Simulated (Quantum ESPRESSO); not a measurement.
# CuPd (Skaergaardite): which magnetic order is lowest

Aim: find out which collinear order of CuPd (Skaergaardite) costs least.

Main program and level: Quantum ESPRESSO 7.5; PBE; plane waves with GBRV 1.5 PBE potentials, no spin-orbit coupling.

The database entry behind the starting cell differs from later determinations by our own check (about 0.35 % long), so it need not match the best structure at ambient conditions.

### 1. The structure

The structure is cubic, space group Pm-3m (No. 221). Conventional cell: a = 2.988 Å, b = 2.988 Å, c = 2.988 Å, α = 90.00°, β = 90.00°, γ = 90.00°. Nearest to Cu lie 8 Pd at 2.59 Å. Nearest to Pd lie 8 Cu at 2.59 Å. Farther neighbours are not listed.

The cell comes from the Crystallography Open Database.

### 2. Run 1 (ferro ++)

The signs are those of the starting moments on the seeded atoms, the atoms that are given a moment.

pw.in reads:

```
&CONTROL
  calculation = 'scf'
  prefix = 'pwscf'
  outdir = './tmp'
  pseudo_dir = './pseudo'
  disk_io = 'nowf'
/
&SYSTEM
  ibrav = 0
  celldm(1) = 8
  nat = 2
  ntyp = 2
  ecutwfc = 40
  ecutrho = 280
  nbnd = 25
  occupations = 'smearing'
  smearing = 'fd'
  degauss = 0.00367493
  nspin = 2
  starting_magnetization(1) = 0.0263
  starting_magnetization(2) = 0.0375
/
&ELECTRONS
  conv_thr = 4d-09
  electron_maxstep = 150
  mixing_beta = 0.3
/
ATOMIC_SPECIES
Cu     63.5460 cu_pbe_v1.2.uspp.F.UPF
Pd    106.4200 pd_pbe_v1.4.uspp.F.UPF
CELL_PARAMETERS alat
   0.7058127075477    0.0000000000000    0.0000000000000
   0.0000000000000    0.7058127075477    0.0000000000000
   0.0000000000000    0.0000000000000    0.7058127075477
ATOMIC_POSITIONS crystal
Cu      0.0000000000    0.0000000000    0.0000000000
Pd      0.5000000000    0.5000000000    0.5000000000
K_POINTS automatic
10 10 10 0 0 0
```

Started as:

```
$ OMP_NUM_THREADS=1 mpirun -n 4 pw.x -nk 4 -in pw.in > pw.out
```

What it wrote:

```text
Program PWSCF v.7.5 starts

     Message from routine setup:
     using ibrav=0 with symmetry is DISCOURAGED, use correct ibrav instead

     K-points division:     npool     =       4
     Subspace diagonalization in iterative solution of the eigenvalue problem:

     G-vector sticks info
     --------------------
     sticks:   dense  smooth     PW     G-vecs:    dense   smooth      PW
     Sum         717     405    137                14243     6187    1189

     Using Slab Decomposition

     bravais-lattice index     =            0
     lattice parameter (alat)  =       8.0000  a.u.
     unit-cell volume          =     180.0273 (a.u.)^3
     number of atoms/cell      =            2
     number of atomic types    =            2
     number of electrons       =        35.00
     number of Kohn-Sham states=           25
     kinetic-energy cutoff     =      40.0000  Ry
     charge density cutoff     =     280.0000  Ry
     scf convergence threshold =      4.0E-09
     mixing beta               =       0.3000
     number of iterations used =            8  plain     mixing
     Exchange-correlation=  SLA  PW   PBX  PBC
                           (   1   4   3   4   0   0   0)

     celldm(1)=   8.000000  celldm(2)=   0.000000  celldm(3)=   0.000000
     celldm(4)=   0.000000  celldm(5)=   0.000000  celldm(6)=   0.000000

     crystal axes: (cart. coord. in units of alat)
               a(1) = (   0.705813   0.000000   0.000000 )
               a(2) = (   0.000000   0.705813   0.000000 )
               a(3) = (   0.000000   0.000000   0.705813 )

     reciprocal axes: (cart. coord. in units 2 pi/alat)
               b(1) = (  1.416806  0.000000  0.000000 )
               b(2) = (  0.000000  1.416806  0.000000 )
               b(3) = (  0.000000  0.000000  1.416806 )

     PseudoPot. # 1 for Cu read from file:
     cu_pbe_v1.2.uspp.F.UPF
     Pseudo is Ultrasoft + core correction, Zval = 19.0
     Generated by new atomic code, or converted to UPF format
     Using radial grid of  867 points,  6 beta functions with:
                l(1) =   0
                l(2) =   0
                l(3) =   1
                l(4) =   1
                l(5) =   2
                l(6) =   2
     Q(r) pseudized with  8 coefficients,  rinner =    1.150   1.150   1.150
                                                       1.150   1.150

     PseudoPot. # 2 for Pd read from file:
     pd_pbe_v1.4.uspp.F.UPF
     Pseudo is Ultrasoft + core correction, Zval = 16.0
     Generated by new atomic code, or converted to UPF format
     Using radial grid of  887 points,  6 beta functions with:
                l(1) =   0
                l(2) =   0
                l(3) =   1
                l(4) =   1
                l(5) =   2
                l(6) =   2
     Q(r) pseudized with  8 coefficients,  rinner =    1.130   1.130   1.130
                                                       1.130   1.130

     atomic species   valence    mass     pseudopotential
     Cu               19.00    63.54600     Cu( 1.00)
     Pd               16.00   106.42000     Pd( 1.00)

     Starting magnetic structure
     atomic species   magnetization
     Cu              0.026
     Pd              0.037

     48 Sym. Ops., with inversion, found

   Cartesian axes

     site n.     atom                  positions (alat units)
         1        Cu     tau(   1) = (   0.0000000   0.0000000   0.0000000  )
         2        Pd     tau(   2) = (   0.3529064   0.3529064   0.3529064  )

     number of k points=    56  Fermi-Dirac smearing, width (Ry)=  0.0037
                       cart. coord. in units 2pi/alat
        k(    1) = (   0.0000000   0.0000000   0.0000000), wk =   0.0010000
        k(    2) = (   0.0000000   0.0000000   0.1416806), wk =   0.0060000
        k(    3) = (   0.0000000   0.0000000   0.2833613), wk =   0.0060000
        k(    4) = (   0.0000000   0.0000000   0.4250419), wk =   0.0060000
        k(    5) = (   0.0000000   0.0000000   0.5667226), wk =   0.0060000
        [... 51 further k-points ...]

     Dense  grid:    14243 G-vectors     FFT dimensions: (  32,  32,  32)

     Smooth grid:     6187 G-vectors     FFT dimensions: (  24,  24,  24)

     Generating pointlists ...
     new r_m :   0.2521 (alat units)  2.0171 (a.u.) for type    1
     new r_m :   0.2521 (alat units)  2.0171 (a.u.) for type    2

     Initial potential from superposition of free atoms

     starting charge      33.5000, renormalised to      35.0000

     negative rho (up, down):  4.307E-02 3.996E-02
     Starting wfcs are   25 randomized atomic wfcs

     Self-consistent Calculation

     iteration #  1     ecut=    40.00 Ry     beta= 0.30
     Davidson diagonalization with overlap
     ethr =  1.00E-02,  avg # of iterations =  4.2

     negative rho (up, down):  4.197E-02 3.961E-02

     total energy              =    -601.66787168 Ry
     estimated scf accuracy    <       4.40937910 Ry

     total magnetization       =     0.44 Bohr mag/cell
     absolute magnetization    =     0.50 Bohr mag/cell

     iteration #  2     ecut=    40.00 Ry     beta= 0.30
     Davidson diagonalization with overlap
     ethr =  1.00E-02,  avg # of iterations =  2.0

     negative rho (up, down):  4.205E-02 4.024E-02

     total energy              =    -602.37077268 Ry
     estimated scf accuracy    <       0.39161395 Ry

     total magnetization       =     0.25 Bohr mag/cell
     absolute magnetization    =     0.31 Bohr mag/cell

     iteration #  3     ecut=    40.00 Ry     beta= 0.30
     Davidson diagonalization with overlap
     ethr =  1.12E-03,  avg # of iterations =  2.2

     negative rho (up, down):  4.190E-02 4.033E-02

     total energy              =    -602.47326548 Ry
     estimated scf accuracy    <       0.34861647 Ry

     total magnetization       =     0.19 Bohr mag/cell
     absolute magnetization    =     0.24 Bohr mag/cell

     [... further iterations left out ...]

     iteration # 11     ecut=    40.00 Ry     beta= 0.30
     Davidson diagonalization with overlap
     ethr =  1.25E-09,  avg # of iterations =  3.8

     negative rho (up, down):  4.141E-02 4.142E-02

     total energy              =    -602.50291585 Ry
     estimated scf accuracy    <       0.00000063 Ry

     total magnetization       =    -0.00 Bohr mag/cell
     absolute magnetization    =     0.00 Bohr mag/cell

     iteration # 12     ecut=    40.00 Ry     beta= 0.30
     Davidson diagonalization with overlap
     ethr =  1.25E-09,  avg # of iterations =  2.0

     negative rho (up, down):  4.141E-02 4.141E-02

     total energy              =    -602.50291596 Ry
     estimated scf accuracy    <       0.00000001 Ry

     total magnetization       =    -0.00 Bohr mag/cell
     absolute magnetization    =     0.00 Bohr mag/cell

     iteration # 13     ecut=    40.00 Ry     beta= 0.30
     Davidson diagonalization with overlap
     ethr =  3.51E-11,  avg # of iterations =  2.4

     negative rho (up, down):  4.141E-02 4.141E-02

     total energy              =    -602.50291597 Ry
     estimated scf accuracy    <          5.4E-09 Ry

     total magnetization       =    -0.00 Bohr mag/cell
     absolute magnetization    =     0.00 Bohr mag/cell

     iteration # 14     ecut=    40.00 Ry     beta= 0.30
     Davidson diagonalization with overlap
     ethr =  1.55E-11,  avg # of iterations =  1.4

     negative rho (up, down):  4.141E-02 4.141E-02

     Magnetic moment per site  (integrated on atomic sphere of radius R)
     atom   1 (R=0.252)  charge= 17.8604  magn=  0.0000
     atom   2 (R=0.252)  charge= 14.0582  magn=  0.0000

     End of self-consistent calculation

     Number of k-points >= 100: set verbosity='high' to print the bands.

     the Fermi energy is    17.1069 ev

!    total energy              =    -602.50291599 Ry
     estimated scf accuracy    <          1.4E-10 Ry
     smearing contrib. (-TS)   =      -0.00074186 Ry
     internal energy E=F+TS    =    -602.50217413 Ry

     The total energy is F=E-TS. E is the sum of the following terms:
     one-electron contribution =    -323.38332951 Ry
     hartree contribution      =     187.49890862 Ry
     xc contribution           =     -70.23256659 Ry
     ewald contribution        =    -396.38518666 Ry

     total magnetization       =     0.00 Bohr mag/cell
     absolute magnetization    =     0.00 Bohr mag/cell

     convergence has been achieved in  14 iterations

=------------------------------------------------------------------------------=
   JOB DONE.
=------------------------------------------------------------------------------=
```

Wall time 7.6 s (4 MPI ranks of Intel Xeon 6975P-C (Granite Rapids), shared host); peak memory 0.31 GiB; 30 s of CPU time.

The spin moment in the atom's sphere vanishes on all atoms.

Numbers from this step:

| Property | Result |
| --- | --- |
| smearing term TS | 0.01009 eV |
| magnetization | 0 μB |
| absolute magnetization | 0 μB |
| final state | non-magnetic |

Valence density in the ac plane at fractional y = 0.000, with atoms of Cu within 0.2 Å of it. It is the smooth field of the valence electrons, not physical close to the nuclei.

Ten steps, logarithmic in the rise over the least value, from '_' (0 e/Å³) to '@' (84 e/Å³):
```
@@%%**--..______________..--**%%
****==::..______________..::==**
==--::..__________________..::--
......______________________....
________________________________
________________________________
________________________________
________________________________
________________________________
________________________________
________________________________
......______________________....
==--::..__________________..::--
****==::..______________..::==**
@@%%**--..______________..--**%%
@@@@**==..______________..==**@@
```
Columns run along a (3.0 Å), rows up along c (3.0 Å). Atoms in or near the plane, at fractional coordinates: Cu at (0.00, 0.00).

(Continued in part 2 of 3.)

[Logs and program files are shortened in this print: banners, set-up blocks, solver, clock and traceback lines can be left out without a mark of their own.]

[Logs are printed without paths, hosts, clocks, repeated set-up lines and the standing remarks that a program may print on its own settings, such as how far it seeks lower states.]

[Hosts, paths, dates, database ids (printed as entryN), source tags and the programs' standing remarks are cut or masked in the printed files.]

[Where a cell is said to come from a database of computed structures, the database is the Materials Project.]
